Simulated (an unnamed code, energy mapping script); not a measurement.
## CrI2: exchange couplings from total energies

Wanted: the magnetic order of CrI2, its couplings and an estimate of its ordering temperature, by LDA+U (3.5 eV).

Main program and level: unnamed code; LDA with U = 3.5 eV on Cr d, ortho-atomic projectors; plane waves, U on orthogonalised atomic orbitals unless named otherwise, collinear spin, no spin–orbit coupling.

### Step 1. Starting point

It takes space group C2/m (No. 12, monoclinic). The conventional cell has a = 7.871 Å, b = 3.947 Å, c = 8.096 Å, α = 90.00°, β = 115.40°, γ = 90.00°. Nearest to Cr lie 6 I at 2.74 to 3.37 Å. Nearest to I lie 3 Cr at 2.74 to 3.37 Å. Farther neighbours and most contacts between anions are not listed.

The cell comes from a database of computed structures, and need not be the one that the compound takes in experiment.

A Hubbard U penalises fractional filling of the shell. It raises the cost of virtual hops to the neighbours, so couplings that rest on such hops usually weaken.

### Step 2. One set of occupation matrices for all orders

A corrected shell can settle in several orbital fillings. One parallel run, with an occupation width a fifth wider than the orders use, therefore is to supply the occupation matrices. All orders start from them.

File input.yaml:

```yaml
crystal:
  lattice:
    - [3.935452, -1.973483, 0.0]
    - [3.935452, 1.973483, 0.0]
    - [-3.472495, 0.0, 7.313896]
  atoms:
    - { symbol: Cr, position: [0.0, 0.0, 0.0], spin: 3.0 }
    - { symbol: I, position: [0.276363, 0.276363, 0.776738] }
    - { symbol: I, position: [0.723637, 0.723637, 0.223262] }
magnetization:
  spin_polarized: true
kpoints:
  mp_grid: { grid: [8, 8, 4] }
hamiltonian:
  xc: lda
  hubbard:
    sites: [{ species: Cr, l: d, u_eff: 3.5 }]
    projectors: ortho-atomic
scf:
  occupations: { method: fermi_dirac, width: 0.06 }
output:
  eigenvalues: true
```

On the command line:

```console
$ dft run input.yaml --threads 4 --pin off --max-ram 8192MiB --backend cpu --events-out ev --progress --plain --runs-dir out
```

Numbers of over 12 decimals in the logs are rounded to 6 here.

The program printed:

```text
Engine: dft, aarch64-unknown-linux-gnu
Pseudopotentials: kind: paw
Pseudopotential: Cr, paw, valence charge 14, recommended cutoff 420 eV (normal), Cr.paw
Pseudopotential: I, paw, valence charge 17, recommended cutoff 420 eV (normal), I.paw
Functional definition: SPW92
  exchange = slater_x
  correlation = pw_c
Crystal: 3 atoms, lattice volume = 113.607 Å³
Basis set: ecut = 420 eV, 2221 PW (Γ)
Bands: 31, of which v1, the nominal top of the filled ones, is band 24 counted from 1 (23 counted from 0)
Symmetry: 4 space group operations
Space group: C2/m (ITA 12), of the structure as read, at distance tolerance 4.8e-5 Å
Magnetic group: BNS 12.58 (UNI 65), of the structure as read, at distance tolerance 4.8e-5 Å
k-points: 78 of 256
Non-local potential: Cr, projectors of the file, l = 0: 3, l = 1: 2, l = 2: 3, l = 3: 1
Non-local potential: I, projectors of the file, l = 0: 2, l = 1: 2, l = 2: 2, l = 3: 2
PAW form: soft (Blöchl's): semilocal exchange-correlation on the pseudo side does not see the compensation charge
PAW frozen core: Cr, regenerated for the run's functional, and the local potential with it (the file was generated under x = pbe(κ = 0.804, μ = 0.219515), c = pbe(β = 0.066725))
PAW frozen core: I, regenerated for the run's functional, and the local potential with it (the file was generated under x = pbe(κ = 0.804, μ = 0.219515), c = pbe(β = 0.066725))
PAW one-centre angular grid: Cr, 590 points (default); XC on 64 Gauss nodes
PAW one-centre angular grid: I, 590 points (default); XC on 64 Gauss nodes
Initial density: superposition of atomic densities (chi_scale 0.1, normalization cell, long waves kept (reshape's long-wave potential 0.13 eV rms))
Starting moments: Σ|m| = 3 μB on 1 of 3 sites
Initial wavefunctions: pseudopotential atomic-orbital guess
Functional: x = slater, c = lda
SCF iter   1: F=—  HF=-18033.455510 eV  |F-HF|=—  |Δ(HF+E_count)|=         —  Δρ=4.37e-2 (↑4.37e-2 ↓2.10e-2)  dr2=4.35e0  dr2_m=8.37e-1  M=4.000 μB ∫|m|=4.538 μB  β_m=1.00  ethr=3.10e-3  ⟨swp⟩=7.4  Hψ=22007  notcnv=0
preconditioner: auto → none  [metal: Δε(μ)=0.032 eV  Ē_g=8.445 eV  σ=0.060 eV  W_gap=0.13  n_scr=28 (ndim 8)  ℏωp=15.6 eV  f_vac=0.179  D(μ)=0.45/eV (n_scr^D=0)  sad-step TF]
SCF iter   2: F=—  HF=-18033.319789 eV  |F-HF|=—  |Δ(HF+E_count)|=   1.36e-1  Δρ=1.30e-2 (↑1.30e-2 ↓9.23e-3)  dr2=1.51e0  dr2_m=1.49e-2  M=4.000 μB ∫|m|=4.639 μB  β_m=1.00  ethr=3.10e-3  ⟨swp⟩=2.6  Hψ=7756  notcnv=0  defer=193
preconditioner: auto → Resta (q_TF=auto, 2.363 Å⁻¹)  ε∞=4.1  [insulator: Δε(μ)=0.233 eV  Ē_g=8.859 eV  σ=0.060 eV  W_gap=0.72  n_scr=28 (ndim 8)  ℏωp=15.6 eV  f_vac=0.175  D(μ)=0.13/eV (n_scr^D=0)  ε∞_Penn≈4.1]
[...]
SCF iter   8: F=—  HF=-18033.682906 eV  |F-HF|=—  |Δ(HF+E_count)|=   5.15e-4  Δρ=7.11e-4 (↑7.11e-4 ↓1.74e-4)  dr2=6.92e-4  dr2_m=1.70e-4  M=4.000 μB ∫|m|=4.506 μB  β_m=0.67  ethr=7.35e-6  ⟨swp⟩=2.0  Hψ=8538  notcnv=0  defer=185
SCF iter   9: F=—  HF=-18033.683126 eV  |F-HF|=—  |Δ(HF+E_count)|=   2.20e-4  Δρ=2.76e-4 (↑2.76e-4 ↓9.70e-5)  dr2=9.82e-5  dr2_m=3.10e-5  M=4.000 μB ∫|m|=4.500 μB  β_m=0.83  ethr=1.44e-6  ⟨swp⟩=2.0  Hψ=5618  notcnv=0  defer=185
SCF iter  10: F=—  HF=-18033.683196 eV  |F-HF|=—  |Δ(HF+E_count)|=   7.05e-5  Δρ=7.46e-5 (↑7.46e-5 ↓2.62e-5)  dr2=6.14e-6  dr2_m=2.14e-6  M=4.000 μB ∫|m|=4.495 μB  β_m=0.85  ethr=2.05e-7  ⟨swp⟩=2.0  Hψ=6189  notcnv=0  defer=185
SCF iter  11: F=—  HF=-18033.683200 eV  |F-HF|=—  |Δ(HF+E_count)|=   3.63e-6  Δρ=1.96e-5 (↑1.96e-5 ↓4.87e-6)  dr2=6.83e-7  dr2_m=8.41e-8  M=4.000 μB ∫|m|=4.494 μB  β_m=0.93  ethr=1.28e-8  ⟨swp⟩=2.8  Hψ=8413  notcnv=0  defer=185
SCF iter  12: F=-18033.683200 eV  HF=-18033.683200 eV  |F-HF|=2.43e-8  |Δ(HF+E_count)|=   1.99e-7  Δρ=2.21e-6 (↑2.21e-6 ↓1.86e-6)  dr2=2.55e-8  dr2_m=1.94e-9  M=4.000 μB ∫|m|=4.494 μB  ethr=2.08e-10  ⟨swp⟩=6.3  Hψ=18667  notcnv=0
SCF 1 converged in 12 iterations: F = -18033.683200 eV  dr2 = 2.55e-8
[...]
SCF converged after 12 iterations
Magnetization: 4.0000 μB (26.0000 up, 22.0000 down)
Absolute magnetization: 4.4944 μB (∫|ρ↑−ρ↓|, with the PAW one-centre terms)
Spin contamination: 0.1139 ħ² per cell (⟨S²⟩ above its minimum at these occupations)
Per-site moments (μB) at R_I (Å): [(3.760903, 1.132023), (-0.078865, 1.132023), (-0.078865, 1.132023)]
Free energy (F): -18033.683200 eV
Harris-Foulkes:  -18033.683200 eV  (|F-HF|=2.43e-8)
Internal energy: -18033.683168 eV  (E = F + TS)
E sigma→0 (E₀):  -18033.683184 eV
Entropy (-TS):   -0.000032 eV (-0.011 meV/atom)
Fermi energy:    5.291374 eV
--- Per-component energies (eV) ---
  E_band       = -1126.953621
  E_kinetic    = 719.793814
  E_local      = -7105.678977  (includes V_loc(G=0)·N_el)
  E_nonlocal   = -80.841355
  E_hartree    = 3431.494204
  E_xc         = -389.293787
  E_vxc        = -430.086351  (∫ρ·V_xc dr)
  E_hubbard    = 0.988778  (on-site DFT+U / exact-exchange correction)
  E_vhub       = -6.350834  (the Hubbard potential's part of the band-sum identity)
  E_paw        = -10466.198265  (= ΣΔE_a)
  E_vpaw       = -1086.772556  (= ΣTr[D̂ρ^β])
  E_aug_tail   = 0.000429  (compensation charges beyond the density's cutoff)
  E_ewald      = -4145.875565
  E_core_change = 1.927555  (= ΣΔE_core)
  E_smearing   = -0.000032  (= −TS)
  E_closure    = -0.000000  (closes the sum)
  Σ components = -18033.683200   (vs F -18033.683200, Δ=0.00e0)
--- Band table (eV; the first three rows and the last of 156) ---
  k-point 0 ↑: bands = [... 20 lower, 2.6429, 3.0048, 3.8494, 3.9709, 4.0768, 4.8211, 6.4660, 8.0779, ... 3 higher]
  k-point 1 ↑: bands = [... 20 lower, 2.6453, 2.9993, 3.4834, 3.9559, 4.0193, 4.8693, 6.4791, 8.6059, ... 3 higher]
  k-point 2 ↑: bands = [... 20 lower, 2.6477, 2.9832, 3.1116, 3.9410, 3.9806, 4.9063, 6.4921, 8.8660, ... 3 higher]
  k-point 77 ↓: bands = [... 20 lower, 3.3268, 3.5027, 7.9343, 8.7959, 9.3277, 9.4356, 9.6699, 10.5113, ... 3 higher]
Occupation matrices written to <dir>
```

Run time: 10 s. Hardware: 4 threads of Arm Neoverse V1, shared host; peak memory 0.75 GiB.

This step gave:

* final state: ferromagnetic
* electrons in the corrected shells: 4.759 e
* largest moment: 3.761 μB

### Step 3. Order 1: parallel, cell A of 6 atoms

The parallel order is the zero of energy for this cell and mesh.

File input.yaml:

```yaml
crystal:
  lattice:
    - [-3.935452, 1.973483, 0.0]
    - [3.935452, 5.920449, 0.0]
    - [-0.462957, -1.973483, -7.313896]
  atoms:
    - { symbol: Cr, position: [0.5, 0.5, 0.0], spin: 3.0 }
    - { symbol: Cr, position: [0.0, 0.0, 0.0], spin: 3.0 }
    - { symbol: I, position: [0.4738245, 0.2498125, 0.223262] }
    - { symbol: I, position: [0.9738245, 0.7498125, 0.223262] }
    - { symbol: I, position: [0.5261755, 0.7501875, 0.776738] }
    - { symbol: I, position: [0.0261755, 0.2501875, 0.776738] }
magnetization:
  spin_polarized: true
kpoints:
  mp_grid: { grid: [6, 4, 4] }
hamiltonian:
  xc: lda
  hubbard:
    sites:
      - { species: Cr, l: d, u_eff: 3.5 }
      - { site: 0, l: d, u_eff: 3.5, starting_ns: [{ spin: up, occupation_matrix: cr1_major }, { spin: down, occupation_matrix: cr1_minor }] }
      - { site: 1, l: d, u_eff: 3.5, starting_ns: [{ spin: up, occupation_matrix: cr1_major }, { spin: down, occupation_matrix: cr1_minor }] }
    projectors: ortho-atomic
    occupation_matrices:
      cr1_major:
        matrix:
          - [0.995, 0.001, 0.0, 0.0, 0.0]
          - [0.001, 0.99, 0.0, -0.004, 0.0]
          - [0.0, 0.0, 0.602, 0.0, 0.234]
          - [0.0, -0.004, 0.0, 0.991, 0.0]
          - [0.0, 0.0, 0.234, 0.0, 0.856]
      cr1_minor:
        matrix:
          - [0.032, -0.006, 0.0, 0.002, 0.0]
          - [-0.006, 0.045, 0.0, 0.012, 0.0]
          - [0.0, 0.0, 0.135, 0.0, -0.064]
          - [0.002, 0.012, 0.0, 0.045, 0.0]
          - [0.0, 0.0, -0.064, 0.0, 0.068]
scf:
  occupations: { method: fermi_dirac, width: 0.05 }
output:
  eigenvalues: true
```

The program printed:

```text
[...]
Crystal: 6 atoms, lattice volume = 227.215 Å³
Basis set: ecut = 420 eV, 4427 PW (Γ)
Bands: 62, of which v1, the nominal top of the filled ones, is band 48 counted from 1 (47 counted from 0)
Symmetry: 4 space group operations
[...]
k-points: 52 of 96
[...]
Starting moments: Σ|m| = 6 μB on 2 of 6 sites
[...]
SCF iter   1: F=—  HF=-36067.641632 eV  |F-HF|=—  |Δ(HF+E_count)|=         —  Δρ=3.76e-2 (↑3.76e-2 ↓2.22e-2)  dr2=5.73e0  dr2_m=1.43e0  M=8.000 μB ∫|m|=8.776 μB  β_m=1.00  ethr=3.10e-3  ⟨swp⟩=8.1  Hψ=27126  notcnv=0  defer=41
[...]
SCF iter  12: F=-36067.366451 eV  HF=-36067.366451 eV  |F-HF|=5.21e-9  |Δ(HF+E_count)|=   9.23e-9  Δρ=1.44e-6 (↑1.44e-6 ↓7.55e-7)  dr2=8.99e-9  dr2_m=5.62e-10  M=8.000 μB ∫|m|=8.988 μB  ethr=1.04e-10  ⟨swp⟩=12.4  Hψ=23908  notcnv=0
SCF 1 converged in 12 iterations: F = -36067.366451 eV  dr2 = 8.99e-9
[...]
SCF converged after 12 iterations
Magnetization: 8.0000 μB (52.0000 up, 44.0000 down)
Absolute magnetization: 8.9890 μB (∫|ρ↑−ρ↓|, with the PAW one-centre terms)
[...]
Per-site moments (μB) at R_I (Å): [(3.760938, 1.132023), (3.760938, 1.132023), (-0.078882, 1.132023), (-0.078882, 1.132023), (-0.078882, 1.132023), (-0.078882, 1.132023)]
Free energy (F): -36067.366451 eV
[...]
Internal energy: -36067.366440 eV  (E = F + TS)
E sigma→0 (E₀):  -36067.366446 eV
Entropy (-TS):   -0.000011 eV (-0.002 meV/atom)
Fermi energy:    5.307567 eV
[...]
--- Specified on-site occupations, and those of the state reported ---
  electrons in the specified blocks: 9.5180 specified, 9.5182 found
  site 0 (l=d) ↓: largest change of an orbital's occupation 0.0007; electrons 0.3250 specified, 0.3248 found; spectral distance 0.0006
[...]
site 0 (l=d) ↑: largest change of an orbital's occupation 0.0005; electrons 4.4340 specified, 4.4343 found; spectral distance 0.0005
[...]
--- Band table (eV; the first three rows and the last of 104) ---
  k-point 0 ↑: bands = [... 44 lower, 3.0049, 3.0111, 3.2893, 3.8494, 3.9709, 4.0769, 4.7865, 4.8212, ... 10 higher]
  k-point 1 ↑: bands = [... 44 lower, 2.9994, 3.0248, 3.2620, 3.4835, 3.9560, 4.0194, 4.7395, 4.8694, ... 10 higher]
  k-point 2 ↑: bands = [... 44 lower, 2.9833, 3.0450, 3.1117, 3.2361, 3.9410, 3.9807, 4.6907, 4.9064, ... 10 higher]
  k-point 51 ↓: bands = [... 44 lower, 7.8657, 8.2768, 8.4784, 8.8810, 8.9755, 9.0867, 9.2868, 9.2947, ... 10 higher]
Occupation matrices written to <dir>
```

The job ended after 28 s (4 threads; peak memory 1.4 GiB; 1.8 min of CPU time).

Spin moment in the sphere by atom:

| atom | spin moment in the sphere (μB) |
| --- | --- |
| Cr1 | 3.76 |
| Cr2 | 3.76 |
| I3 | -0.08 |
| I4 | -0.08 |
| I5 | -0.08 |
| I6 | -0.08 |

The run ends ferromagnetic.

### Step 4. Compensated +− start in cell A (6 atoms)

This order reverses 2 of the 2 neighbours at 3.95 Å, 2 of the 4 neighbours at 4.40 Å and 2 of the 4 neighbours at 7.11 Å, counted for an average magnetic atom.

Edit input.yaml of step 3 so:

```diff
@@ -7,3 +7,3 @@
     - { symbol: Cr, position: [0.5, 0.5, 0.0], spin: 3.0 }
-    - { symbol: Cr, position: [0.0, 0.0, 0.0], spin: 3.0 }
+    - { symbol: Cr, position: [0.0, 0.0, 0.0], spin: -3.0 }
     - { symbol: I, position: [0.4738245, 0.2498125, 0.223262] }
@@ -22,3 +22,3 @@
       - { site: 0, l: d, u_eff: 3.5, starting_ns: [{ spin: up, occupation_matrix: cr1_major }, { spin: down, occupation_matrix: cr1_minor }] }
-      - { site: 1, l: d, u_eff: 3.5, starting_ns: [{ spin: up, occupation_matrix: cr1_major }, { spin: down, occupation_matrix: cr1_minor }] }
+      - { site: 1, l: d, u_eff: 3.5, starting_ns: [{ spin: up, occupation_matrix: cr1_minor }, { spin: down, occupation_matrix: cr1_major }] }
     projectors: ortho-atomic
```

The program printed:

```text
[...]
Crystal: 6 atoms, lattice volume = 227.215 Å³
Basis set: ecut = 420 eV, 4427 PW (Γ)
Bands: 62, of which v1, the nominal top of the filled ones, is band 48 counted from 1 (47 counted from 0)
Symmetry: 2 space group operations
[...]
k-points: 52 of 96
[...]
Starting moments: Σ|m| = 6 μB on 2 of 6 sites
Starting magnetic order: antiferromagnet; a translation exchanges its spin sublattices: spin-degenerate at every k-point
[...]
SCF iter   1: F=—  HF=-36067.661031 eV  |F-HF|=—  |Δ(HF+E_count)|=         —  Δρ=3.06e-2 (↑3.06e-2 ↓3.06e-2)  dr2=5.85e0  dr2_m=1.39e0  M=0.000 μB ∫|m|=8.641 μB  β_m=1.00  ethr=3.10e-3  ⟨swp⟩=6.6  Hψ=12954  notcnv=0  defer=108
[...]
SCF iter  12: F=-36067.357401 eV  HF=-36067.357401 eV  |F-HF|=6.34e-9  |Δ(HF+E_count)|=   1.45e-8  Δρ=1.65e-6 (↑1.65e-6 ↓1.65e-6)  dr2=1.56e-8  dr2_m=2.01e-9  M=0.000 μB ∫|m|=8.837 μB  ethr=1.04e-10  ⟨swp⟩=13.5  Hψ=12920  notcnv=0
SCF 1 converged in 12 iterations: F = -36067.357401 eV  dr2 = 1.56e-8
[...]
SCF converged after 12 iterations
Magnetization: 0.0000 μB (48.0000 up, 48.0000 down)
Absolute magnetization: 8.8350 μB (∫|ρ↑−ρ↓|, with the PAW one-centre terms)
[...]
Per-site moments (μB) at R_I (Å): [(3.744402, 1.132023), (-3.744402, 1.132023), (-0.00660452, 1.132023), (0.00660452, 1.132023), (-0.00660452, 1.132023), (0.00660452, 1.132023)]
Free energy (F): -36067.357401 eV
[...]
Internal energy: -36067.357400 eV  (E = F + TS)
E sigma→0 (E₀):  -36067.357400 eV
Entropy (-TS):   -0.000001 eV (-0.000 meV/atom)
Fermi energy:    5.199404 eV
[...]
--- Specified on-site occupations, and those of the state reported ---
  electrons in the specified blocks: 9.5180 specified, 9.5253 found
[...]
--- Band table (eV; the first three rows and the last of 104) ---
  k-point 0 ↑: bands = [... 44 lower, 3.8513, 3.9948, 4.0819, 4.5479, 6.4296, 7.8606, 8.2784, 8.6593, ... 10 higher]
  k-point 1 ↑: bands = [... 44 lower, 3.8284, 3.9798, 4.0275, 4.5569, 6.3679, 8.0546, 8.4667, 8.7895, ... 10 higher]
  k-point 2 ↑: bands = [... 44 lower, 3.8195, 3.9648, 3.9859, 4.5602, 6.3144, 8.1754, 8.5425, 8.8608, ... 10 higher]
  k-point 51 ↓: bands = [... 44 lower, 3.3967, 3.4049, 3.8442, 4.5159, 6.4152, 7.9036, 8.6445, 8.8275, ... 10 higher]
Occupation matrices written to <dir>
```

It took 16 s on 4 threads; peak memory 1.4 GiB.

Spin moment in the sphere by atom:

| atom | spin moment in the sphere (μB) |
| --- | --- |
| Cr1 | 3.74 |
| Cr2 | -3.74 |
| I3 | -0.01 |
| I4 | 0.01 |
| I5 | -0.01 |
| I6 | 0.01 |

The run ends antiferromagnetic, 4.52 meV a magnetic atom above the parallel order of its cell.

### Step 5. Run 3 (parallel; cell B, 6 atoms)

A new cell needs its own zero of energy.

This run holds the same structure in another cell (a 4.403 → 3.947 Å, b 7.109 → 7.590 Å, c 7.590 → 7.871 Å, α 104.5 → 93.5°, β 93.6 → 90.0°, γ 97.0 → 105.1°).

File input.yaml:

```yaml
crystal:
  lattice:
    - [0.0, -3.946966, 0.0]
    - [0.462957, 1.973483, 7.313896]
    - [-7.870904, 0.0, 0.0]
  atoms:
    - { symbol: Cr, position: [0.5, 0.0, 0.5], spin: 3.0 }
    - { symbol: Cr, position: [0.0, 0.0, 0.0], spin: 3.0 }
    - { symbol: I, position: [0.888369, 0.776738, 0.612006] }
    - { symbol: I, position: [0.388369, 0.776738, 0.112006] }
    - { symbol: I, position: [0.611631, 0.223262, 0.887994] }
    - { symbol: I, position: [0.111631, 0.223262, 0.387994] }
magnetization:
  spin_polarized: true
kpoints:
  mp_grid: { grid: [7, 7, 4] }
hamiltonian:
  xc: lda
  hubbard:
    sites:
      - { species: Cr, l: d, u_eff: 3.5 }
      - { site: 0, l: d, u_eff: 3.5, starting_ns: [{ spin: up, occupation_matrix: cr1_major }, { spin: down, occupation_matrix: cr1_minor }] }
      - { site: 1, l: d, u_eff: 3.5, starting_ns: [{ spin: up, occupation_matrix: cr1_major }, { spin: down, occupation_matrix: cr1_minor }] }
    projectors: ortho-atomic
    occupation_matrices:
      cr1_major:
        matrix:
          - [0.995, 0.001, 0.0, 0.0, 0.0]
          - [0.001, 0.99, 0.0, -0.004, 0.0]
          - [0.0, 0.0, 0.602, 0.0, 0.234]
          - [0.0, -0.004, 0.0, 0.991, 0.0]
          - [0.0, 0.0, 0.234, 0.0, 0.856]
      cr1_minor:
        matrix:
          - [0.032, -0.006, 0.0, 0.002, 0.0]
          - [-0.006, 0.045, 0.0, 0.012, 0.0]
          - [0.0, 0.0, 0.135, 0.0, -0.064]
          - [0.002, 0.012, 0.0, 0.045, 0.0]
          - [0.0, 0.0, -0.064, 0.0, 0.068]
scf:
  occupations: { method: fermi_dirac, width: 0.05 }
output:
  eigenvalues: true
```

The program printed:

```text
[...]
Crystal: 6 atoms, lattice volume = 227.215 Å³
Basis set: ecut = 420 eV, 4441 PW (Γ)
Bands: 62, of which v1, the nominal top of the filled ones, is band 48 counted from 1 (47 counted from 0)
Symmetry: 8 space group operations
[...]
k-points: 60 of 196
[...]
Starting moments: Σ|m| = 6 μB on 2 of 6 sites
[...]
k-point 0 ↑: bands = [... 44 lower, 3.0076, 3.0998, 3.4163, 3.8495, 3.9710, 4.0769, 4.3953, 4.8211, ... 10 higher]
  k-point 1 ↑: bands = [... 44 lower, 3.0339, 3.3573, 3.5344, 3.7479, 3.9120, 4.0797, 4.3591, 4.3922, ... 10 higher]
  k-point 2 ↑: bands = [... 44 lower, 3.4467, 3.4467, 3.7034, 3.7034, 3.7474, 3.7474, 4.2445, 4.2445, ... 10 higher]
  k-point 59 ↓: bands = [... 44 lower, 8.4800, 8.6181, 8.7383, 8.8627, 8.9688, 9.0559, 9.0743, 9.2312, ... 10 higher]
Occupation matrices written to <dir>
[key lines of the parts left out:]
SCF converged after 13 iterations
Magnetization: 8.0000 μB (52.0000 up, 44.0000 down)
Free energy (F): -36067.366104 eV
Fermi energy:    5.314424 eV
```

Wall time 45 s (4 threads); peak memory 1.6 GiB.

The run ends ferromagnetic. For each magnetic atom its energy differs from the parallel run of the first cell by 0.17 meV, an error that one common reference would have brought in.

### Step 6. Run 4 (compensated +−; cell B, 6 atoms)

This order reverses 0 of the 2 neighbours at 3.95 Å, 4 of the 4 neighbours at 4.40 Å and 4 of the 4 neighbours at 7.11 Å, counted for an average magnetic atom.

Edit input.yaml of step 5 so:

```diff
@@ -7,3 +7,3 @@
     - { symbol: Cr, position: [0.5, 0.0, 0.5], spin: 3.0 }
-    - { symbol: Cr, position: [0.0, 0.0, 0.0], spin: 3.0 }
+    - { symbol: Cr, position: [0.0, 0.0, 0.0], spin: -3.0 }
     - { symbol: I, position: [0.888369, 0.776738, 0.612006] }
@@ -22,3 +22,3 @@
       - { site: 0, l: d, u_eff: 3.5, starting_ns: [{ spin: up, occupation_matrix: cr1_major }, { spin: down, occupation_matrix: cr1_minor }] }
-      - { site: 1, l: d, u_eff: 3.5, starting_ns: [{ spin: up, occupation_matrix: cr1_major }, { spin: down, occupation_matrix: cr1_minor }] }
+      - { site: 1, l: d, u_eff: 3.5, starting_ns: [{ spin: up, occupation_matrix: cr1_minor }, { spin: down, occupation_matrix: cr1_major }] }
     projectors: ortho-atomic
```

The program printed:

```text
[...]
Crystal: 6 atoms, lattice volume = 227.215 Å³
Basis set: ecut = 420 eV, 4441 PW (Γ)
Bands: 62, of which v1, the nominal top of the filled ones, is band 48 counted from 1 (47 counted from 0)
Symmetry: 4 space group operations
[...]
k-points: 60 of 196
[...]
Starting moments: Σ|m| = 6 μB on 2 of 6 sites
[...]
k-point 0 ↑: bands = [... 44 lower, 3.8488, 3.9949, 4.0825, 4.4100, 6.3912, 8.0433, 8.0802, 8.8509, ... 10 higher]
  k-point 1 ↑: bands = [... 44 lower, 3.7645, 3.9293, 4.0380, 4.2341, 6.3951, 8.0380, 8.5437, 8.8455, ... 10 higher]
  k-point 2 ↑: bands = [... 44 lower, 3.7217, 3.7488, 3.8020, 4.2504, 6.3991, 8.0361, 8.8398, 9.1438, ... 10 higher]
  k-point 59 ↓: bands = [... 44 lower, 3.3457, 3.4070, 4.0486, 4.3382, 6.2369, 8.4446, 8.8334, 8.8771, ... 10 higher]
Occupation matrices written to <dir>
[key lines of the parts left out:]
SCF converged after 12 iterations
Magnetization: 0.0000 μB (48.0000 up, 48.0000 down)
Free energy (F): -36067.371129 eV
Fermi energy:    5.170283 eV
```

Run time: 36 s. Hardware: 4 threads; peak memory 1.6 GiB.

The run ends antiferromagnetic, 2.52 meV a magnetic atom below the parallel order of its cell.

(Part 1 of 2 ends here.)

[Logs and program files are shortened in this print: banners, set-up blocks, solver, clock and traceback lines can be left out without a mark of their own.]

[Logs are printed without paths, hosts, clocks, repeated set-up lines and the standing remarks that a program may print on its own settings, such as how far it seeks lower states.]

[Hosts, paths, dates, database ids (printed as entryN), source tags and the programs' standing remarks are cut or masked in the printed files.]

[Where a cell is said to come from a database of computed structures, the database is the Materials Project.]
